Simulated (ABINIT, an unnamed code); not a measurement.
**MgF2 (Sellaite): bands and cutoff in G0W0 with ABINIT**

Aim: raise bands and screening cutoff together for MgF2 (Sellaite) and follow gap and time.

Calculated with ABINIT 10.8.3; PBEsol and many-body steps on it, plane waves.

## (1) The structure

The structure is tetragonal, space group P4_2/mnm (No. 136). The conventional cell has a = 4.625 Å, b = 4.625 Å, c = 3.052 Å, α = 90.00°, β = 90.00°, γ = 90.00°. Nearest to Mg lie 6 F at 1.98 to 2.00 Å. Nearest to F lie 3 Mg at 1.98 to 2.00 Å. Farther neighbours and most contacts between anions are not listed.

The cell and positions come from the Crystallography Open Database and are kept as given unless a step says otherwise.

## (2) Empty states on the mesh, 2×2×4 mesh, 138 bands

This step: ABINIT 10.8.3; DFT, PBEsol, plane waves, norm-conserving pseudopotentials.

The sums over transitions need many empty states on a uniform mesh; this step solves for them.

Contents of run.abi:

```
acell 3*1.0 Angstrom
rprim 
  4.625000000000 0.000000000000 0.000000000000
  0.000000000000 4.625000000000 0.000000000000
  0.000000000000 0.000000000000 3.052000000000
ntypat 2
znucl 12 9
natom 6
typat 1 1 2 2 2 2
xred 
  0.000000000000 0.000000000000 0.000000000000
  0.500000000000 0.500000000000 0.500000000000
  0.303000000000 0.303000000000 0.000000000000
  0.197000000000 0.803000000000 0.500000000000
  0.697000000000 0.697000000000 0.000000000000
  0.803000000000 0.197000000000 0.500000000000
pp_dirpath "pseudos"
pseudos "Mg.upf, F.upf"
ecut 38
ngkpt 2 2 4
nshiftk 1
shiftk 0 0 0
kptopt 1
chksymbreak 0
irdden 1
istwfk *1
nband 138
prtvol 0
optdriver 6
gwr_task "HDIAGO"
paral_kgb 0
occopt 1
indata_prefix "in"
outdata_prefix "out"
tmpdata_prefix "tmp"
```

Command:

```bash
OMP_NUM_THREADS=1 mpirun -n 4 abinit run.abi > log
```

What it wrote:

```text
.Version 10.8.3 of ABINIT. v10.8.2 released Aug 2026.

 Symmetries : space group P4_2/m n m (#136); Bravais tP (primitive tetrag.)
[... echo of the input left out ...]
== DATASET  1 ==================================================================
-   mpi_nproc: 4, omp_nthreads: 1 (-1 if OMP is not activated)

--- !DatasetInfo
iteration_state: {dtset: 1, }
dimensions: {natom: 6, nkpt: 9, mband: 138, nsppol: 1, nspinor: 1, nspden: 1, mpw: 4960, }
cutoff_energies: {ecut:  38.0, pawecutdg:  -1.0, }
[...]
Direct band gap semiconductor
 Fundamental gap:     6.970 (eV)
   VBM:    -0.021 (eV) at k: [ 0.0000E+00,  0.0000E+00,  0.0000E+00]
   CBM:     6.950 (eV) at k: [ 0.0000E+00,  0.0000E+00,  0.0000E+00]
 Direct gap:         6.970 (eV) at k: [ 0.0000E+00,  0.0000E+00,  0.0000E+00]

== END DATASET(S) ==============================================================
================================================================================

 -outvars: echo values of variables after computation  --------
           etotal      0.0000000000E+00
            nband         138
             nkpt           9
          spgroup         136
 [... the other variables as echoed above ...]

 Calculation completed.
```

It took 5.8 min on 4 MPI ranks of Arm Neoverse N1, shared host; peak memory 5.4 GiB.

This step gave:

```yaml
gap: 6.970 eV
k_of_the_valence_top: 0, 0, 0
k_of_the_conduction_bottom: 0, 0, 0
least_direct_gap: 6.970 eV
k_points_computed: 9
lowest_point_of_the_top_converged_band_above_the_valence_top: 76.0978 eV
```

On this mesh the gap is 6.970 eV.

The density comes from a self-consistent run that is not shown.

## (3) Screening, 2×2×4 mesh, 37 bands, screening to 62.6 eV

The RPA dielectric matrix is built and inverted for each q.

This step: RPA screening on PBEsol, plane waves, norm-conserving pseudopotentials.

Edit run.abi of step 2 so:

```diff
@@ -24,10 +24,11 @@
 chksymbreak 0
-irdden 1
 istwfk *1
-nband 138
-prtvol 0
-optdriver 6
-gwr_task "HDIAGO"
-paral_kgb 0
 occopt 1
+irdwfk 1
+optdriver 3
+nband 37
+ecuteps 2.3
+inclvkb 2
+awtr 1
+symchi 1
 indata_prefix "in"
```

What it wrote:

```text
.Version 10.8.3 of ABINIT. v10.8.2 released Aug 2026.

 Symmetries : space group P4_2/m n m (#136); Bravais tP (primitive tetrag.)
[... echo of the input left out ...]
== DATASET  1 ==================================================================
-   mpi_nproc: 4, omp_nthreads: 1 (-1 if OMP is not activated)

--- !DatasetInfo
iteration_state: {dtset: 1, }
dimensions: {natom: 6, nkpt: 9, mband: 37, nsppol: 1, nspinor: 1, nspden: 1, mpw: 4960, }
cutoff_energies: {ecut:  38.0, pawecutdg:  -1.0, }
electrons: {nelect:   4.80000000E+01, charge:   0.00000000E+00, occopt:   1.00000000E+00, tsmear:   1.00000000E-02, }

 SCREENING: Calculation of the susceptibility and dielectric matrices

 Based on a program developped by R.W. Godby, V. Olevano, G. Onida, and L. Reining.
 Incorporated in ABINIT by V. Olevano, G.-M. Rignanese, and M. Torrent.
.Using double precision arithmetic ; gwpc =  8

[... cell and pseudopotentials left out ...]
--------------------------------------------------------------------------------

 ==== K-mesh for the wavefunctions ====
 Number of points in the irreducible wedge :     9
[... list of points left out ...]
 Together with 16 symmetry operations and time-reversal symmetry
 yields    16 points in the full Brillouin Zone.

 ==== Q-mesh for the screening function ====
 Number of points in the irreducible wedge :     9
[... list of points left out ...]
 Together with 16 symmetry operations and time-reversal symmetry
 yields    16 points in the full Brillouin Zone.

 setmesh: FFT mesh size selected  =    30x   30x   20
          total number of points  =        18000

 vcoul_init : cutoff-mode = AUXILIARY_FUNCTION
 q-points for optical limit:   1
     1)      0.000010    0.000020    0.000030

- screening: taking advantage of time-reversal symmetry
- Maximum band index for partially occupied states nbvw = 24
- Remaining bands to be divided among processors   nbcw = 13
- Number of bands treated by each node ~3

 Number of electrons calculated from density =   48.0000; Expected =   48.0000
 average of density, n =  0.108952
 r_s =    1.2988
 omega_plasma =   31.8401 [eV]

 calculating chi0 at frequencies [eV] :
  1    0.000000E+00    0.000000E+00
  2    0.000000E+00    3.184006E+01

--------------------------------------------------------------------------------
  q-point number  1        q = ( 0.000000, 0.000000, 0.000000) [r.l.u.]
--------------------------------------------------------------------------------
[... chi0 elements left out ...]
 For q-point:  0.000010 0.000020 0.000030
  dielectric constant =   1.8159
  dielectric constant without local fields =   1.8391

  Average fulfillment of the sum rule on Im[epsilon] for q-point    1 :     10.38  [%]
[... wings left out ...]
  q-point number  2        q = ( 0.500000, 0.000000, 0.000000) [r.l.u.]
--------------------------------------------------------------------------------
[... chi0 elements left out ...]
  Average fulfillment of the sum rule on Im[epsilon] for q-point    2 :     15.62  [%]

 [... 7 further q-points ...]
```

The job ended after 10 s (4 MPI ranks; peak memory 0.79 GiB; 41 s of CPU time).

This step gave:

* ε∞ with local fields, on this mesh, along the program's q direction: 1.816
* the same without local fields: 1.839
* plasma frequency: 31.84 eV
* plane waves in the screening matrix: 67

Local fields lower ε∞ by 1 %. On a Γ-centred mesh this coarse the value itself is usually too large, while a short band sum pulls it down.

## (4) 37 bands, 62.6 eV

The self-energy is evaluated for the states that the input lists, and the levels follow from it, in one-shot runs by the linearised quasiparticle equation.

This step: G0W0 on PBEsol, plane waves, norm-conserving pseudopotentials.

Edit run.abi of step 3 so:

```diff
@@ -27,8 +27,15 @@
 irdwfk 1
-optdriver 3
+optdriver 4
 nband 37
+gwcalctyp 0
+ecutsigx 38
+symsigma 1
+nkptgw 1
+kptgw 
+  0.0000000000 0.0000000000 0.0000000000
+bdgw 
+  22 27
 ecuteps 2.3
-inclvkb 2
-awtr 1
-symchi 1
+irdscr 1
+ppmodel 1
 indata_prefix "in"
```

What it wrote:

```text
.Version 10.8.3 of ABINIT. v10.8.2 released Aug 2026.

 Symmetries : space group P4_2/m n m (#136); Bravais tP (primitive tetrag.)
[... echo of the input left out ...]
== DATASET  1 ==================================================================
-   mpi_nproc: 4, omp_nthreads: 1 (-1 if OMP is not activated)

--- !DatasetInfo
iteration_state: {dtset: 1, }
dimensions: {natom: 6, nkpt: 9, mband: 37, nsppol: 1, nspinor: 1, nspden: 1, mpw: 4960, }
cutoff_energies: {ecut:  38.0, pawecutdg:  -1.0, }
electrons: {nelect:   4.80000000E+01, charge:   0.00000000E+00, occopt:   1.00000000E+00, tsmear:   1.00000000E-02, }

 SIGMA: Calculation of the GW corrections

 Based on a program developped by R.W. Godby, V. Olevano, G. Onida, and L. Reining.
 Incorporated in ABINIT by V. Olevano, G.-M. Rignanese, and M. Torrent.
.Using double precision arithmetic ; gwpc =  8

[... cell and pseudopotentials left out ...]
--------------------------------------------------------------------------------

 ==== K-mesh for the wavefunctions ====
 Number of points in the irreducible wedge :     9
[... list of points left out ...]
 Together with 16 symmetry operations and time-reversal symmetry
 yields    16 points in the full Brillouin Zone.

 ==== Q-mesh for screening function ====
 Number of points in the irreducible wedge :     9
[... list of points left out ...]
 Together with 16 symmetry operations and time-reversal symmetry
 yields    16 points in the full Brillouin Zone.

 vcoul_init : cutoff-mode = AUXILIARY_FUNCTION
 q-points for optical limit:   1
     1)      0.000010    0.000020    0.000030
 setmesh: FFT mesh size selected  =    50x   50x   36
          total number of points  =        90000

 Number of electrons calculated from density =   48.0000; Expected =   48.0000
 average of density, n =  0.108952
 r_s =    1.2988
 omega_plasma =   31.8401 [eV]

 === KS Band Gaps ===
  >>>> For spin  1
   Minimum direct gap =   6.9702 [eV], located at k-point      :   0.0000  0.0000  0.0000
   Fundamental gap    =   6.9702 [eV], Top of valence bands at :   0.0000  0.0000  0.0000
                                       Bottom of conduction at :   0.0000  0.0000  0.0000
 SIGMA fundamental parameters:
 PLASMON POLE MODEL  1
 number of plane-waves for SigmaX                 4905
 number of plane-waves for SigmaC and W             67
 number of plane-waves for wavefunctions          4905
 number of bands                                    37
 number of independent spin polarizations            1
 number of spinorial components                      1
 number of k-points in IBZ                           9
 number of q-points in IBZ                           9
 number of symmetry operations                      16
 number of k-points in BZ                           16
 number of q-points in BZ                           16
 number of frequencies for dSigma/dE                 9
 frequency step for dSigma/dE [eV]                0.25
 number of omega for Sigma on real axis              0
 max omega for Sigma on real axis  [eV]           0.00
 zcut for avoiding poles [eV]                     0.10

 EPSILON^-1 parameters (SCR file):
 dimension of the eps^-1 matrix on file             67
 dimension of the eps^-1 matrix used                67
 number of plane-waves for wavefunctions          4905
 number of bands                                    37
 number of q-points in IBZ                           9
 number of frequencies                               2
 number of real frequencies                          1
 number of imag frequencies                          1

 matrix elements of self-energy operator (all in [eV])

 Perturbative Calculation

--- !SelfEnergy_ee
iteration_state: {dtset: 1, }
kpoint     : [   0.000,    0.000,    0.000, ]
spin       : 1
KS_gap     :    6.970
QP_gap     :   12.551
Delta_QP_KS:    5.580
data: !SigmaeeData |
     Band     E0 <VxcDFT>   SigX SigC(E0)      Z dSigC/dE  Sig(E)    E-E0       E
       22  -0.351 -22.895 -30.677   4.204   0.836  -0.197 -25.885  -2.990  -3.341
       23  -0.351 -22.895 -30.677   4.204   0.836  -0.197 -25.885  -2.990  -3.341
       24  -0.021 -22.939 -30.833   4.256   0.834  -0.198 -25.974  -3.035  -3.056
       25   6.950 -11.307  -6.574  -1.924   0.906  -0.103  -8.761   2.545   9.495
       26  12.066 -10.490  -5.054  -1.979   0.905  -0.105  -7.361   3.130  15.195
       27  12.066 -10.490  -5.054  -1.979   0.905  -0.105  -7.361   3.130  15.195

== END DATASET(S) ==============================================================
================================================================================

 -outvars: echo values of variables after computation  --------
           etotal      0.0000000000E+00
            nband          37
             nkpt           9
          spgroup         136
 [... the other variables as echoed above ...]

 Calculation completed.
```

Elapsed: 4.1 s, on 4 MPI ranks; peak memory 0.73 GiB.

Numbers from this step:

```
G0W0 gap on the points computed              : 12.55 eV
starting gap on the mesh                     : 6.970 eV
k of the valence top                         : 0, 0, 0
k of the conduction bottom                   : 0, 0, 0
Z at the valence top                         : 0.834
Z at the conduction bottom                   : 0.906
least direct G0W0 gap on the computed points : 12.55 eV
```

The gap on the mesh goes from 6.97 eV to 12.55 eV, a correction of +5.58 eV.

## (5) Screening, 2×2×4 mesh, 67 bands, screening to 114.3 eV

This step: RPA screening on PBEsol, plane waves, norm-conserving pseudopotentials.

Edit run.abi of step 4 so:

```diff
@@ -27,15 +27,8 @@
 irdwfk 1
-optdriver 4
-nband 37
-gwcalctyp 0
-ecutsigx 38
-symsigma 1
-nkptgw 1
-kptgw 
-  0.0000000000 0.0000000000 0.0000000000
-bdgw 
-  22 27
-ecuteps 2.3
-irdscr 1
-ppmodel 1
+optdriver 3
+nband 67
+ecuteps 4.2
+inclvkb 2
+awtr 1
+symchi 1
 indata_prefix "in"
```

What it wrote:

```text
.Version 10.8.3 of ABINIT. v10.8.2 released Aug 2026.

 Symmetries : space group P4_2/m n m (#136); Bravais tP (primitive tetrag.)
[... echo of the input left out ...]
== DATASET  1 ==================================================================
-   mpi_nproc: 4, omp_nthreads: 1 (-1 if OMP is not activated)

--- !DatasetInfo
iteration_state: {dtset: 1, }
dimensions: {natom: 6, nkpt: 9, mband: 67, nsppol: 1, nspinor: 1, nspden: 1, mpw: 4960, }
cutoff_energies: {ecut:  38.0, pawecutdg:  -1.0, }
electrons: {nelect:   4.80000000E+01, charge:   0.00000000E+00, occopt:   1.00000000E+00, tsmear:   1.00000000E-02, }

 SCREENING: Calculation of the susceptibility and dielectric matrices

 Based on a program developped by R.W. Godby, V. Olevano, G. Onida, and L. Reining.
 Incorporated in ABINIT by V. Olevano, G.-M. Rignanese, and M. Torrent.
.Using double precision arithmetic ; gwpc =  8

[... cell and pseudopotentials left out ...]
--------------------------------------------------------------------------------

 ==== K-mesh for the wavefunctions ====
 Number of points in the irreducible wedge :     9
[... list of points left out ...]
 Together with 16 symmetry operations and time-reversal symmetry
 yields    16 points in the full Brillouin Zone.

 ==== Q-mesh for the screening function ====
 Number of points in the irreducible wedge :     9
[... list of points left out ...]
 Together with 16 symmetry operations and time-reversal symmetry
 yields    16 points in the full Brillouin Zone.

 setmesh: FFT mesh size selected  =    36x   36x   24
          total number of points  =        31104

 vcoul_init : cutoff-mode = AUXILIARY_FUNCTION
 q-points for optical limit:   1
     1)      0.000010    0.000020    0.000030

- screening: taking advantage of time-reversal symmetry
- Maximum band index for partially occupied states nbvw = 24
- Remaining bands to be divided among processors   nbcw = 43
- Number of bands treated by each node ~10

 Number of electrons calculated from density =   48.0000; Expected =   48.0000
 average of density, n =  0.108952
 r_s =    1.2988
 omega_plasma =   31.8401 [eV]

 calculating chi0 at frequencies [eV] :
  1    0.000000E+00    0.000000E+00
  2    0.000000E+00    3.184006E+01

--------------------------------------------------------------------------------
  q-point number  1        q = ( 0.000000, 0.000000, 0.000000) [r.l.u.]
--------------------------------------------------------------------------------
[... chi0 elements left out ...]
 For q-point:  0.000010 0.000020 0.000030
  dielectric constant =   1.9492
  dielectric constant without local fields =   2.0268

  Average fulfillment of the sum rule on Im[epsilon] for q-point    1 :     27.93  [%]
[... wings left out ...]
  q-point number  2        q = ( 0.500000, 0.000000, 0.000000) [r.l.u.]
--------------------------------------------------------------------------------
[... chi0 elements left out ...]
  Average fulfillment of the sum rule on Im[epsilon] for q-point    2 :     35.57  [%]

 [... 7 further q-points ...]
```

It took 37 s on 4 MPI ranks; peak memory 1.1 GiB; 2.4 min of CPU time.

This step gave:

* ε∞ with local fields, on this mesh, along the program's q direction: 1.949
* the same without local fields: 2.027
* plasma frequency: 31.84 eV
* plane waves in the screening matrix: 181

(Part 1 of 2 ends here.)

[Paths, hosts, dates, memory and timing lines, banners, echoed tables and standing remarks are left out of the program output.]

[Logs are printed without paths, hosts, clocks, repeated set-up lines and the standing remarks that a program may print on its own settings, such as how far it seeks lower states.]

[Runs of the session that timed out or met a known fault of the program may be left out.]

[Hosts, paths, dates, database ids (printed as entryN), source tags and the programs' standing remarks are cut or masked in the printed files.]

[G0W0 gaps are taken among the corrected bands and points alone; a level outside them can change the order at an edge.]

[Where the unnamed code stands beside ABINIT at settings called matched, ABINIT's density can come from a denser mesh and the files from another edition; pairs whose starting gaps differed by over 0.03 eV were left out, so agreement reads better than it is.]
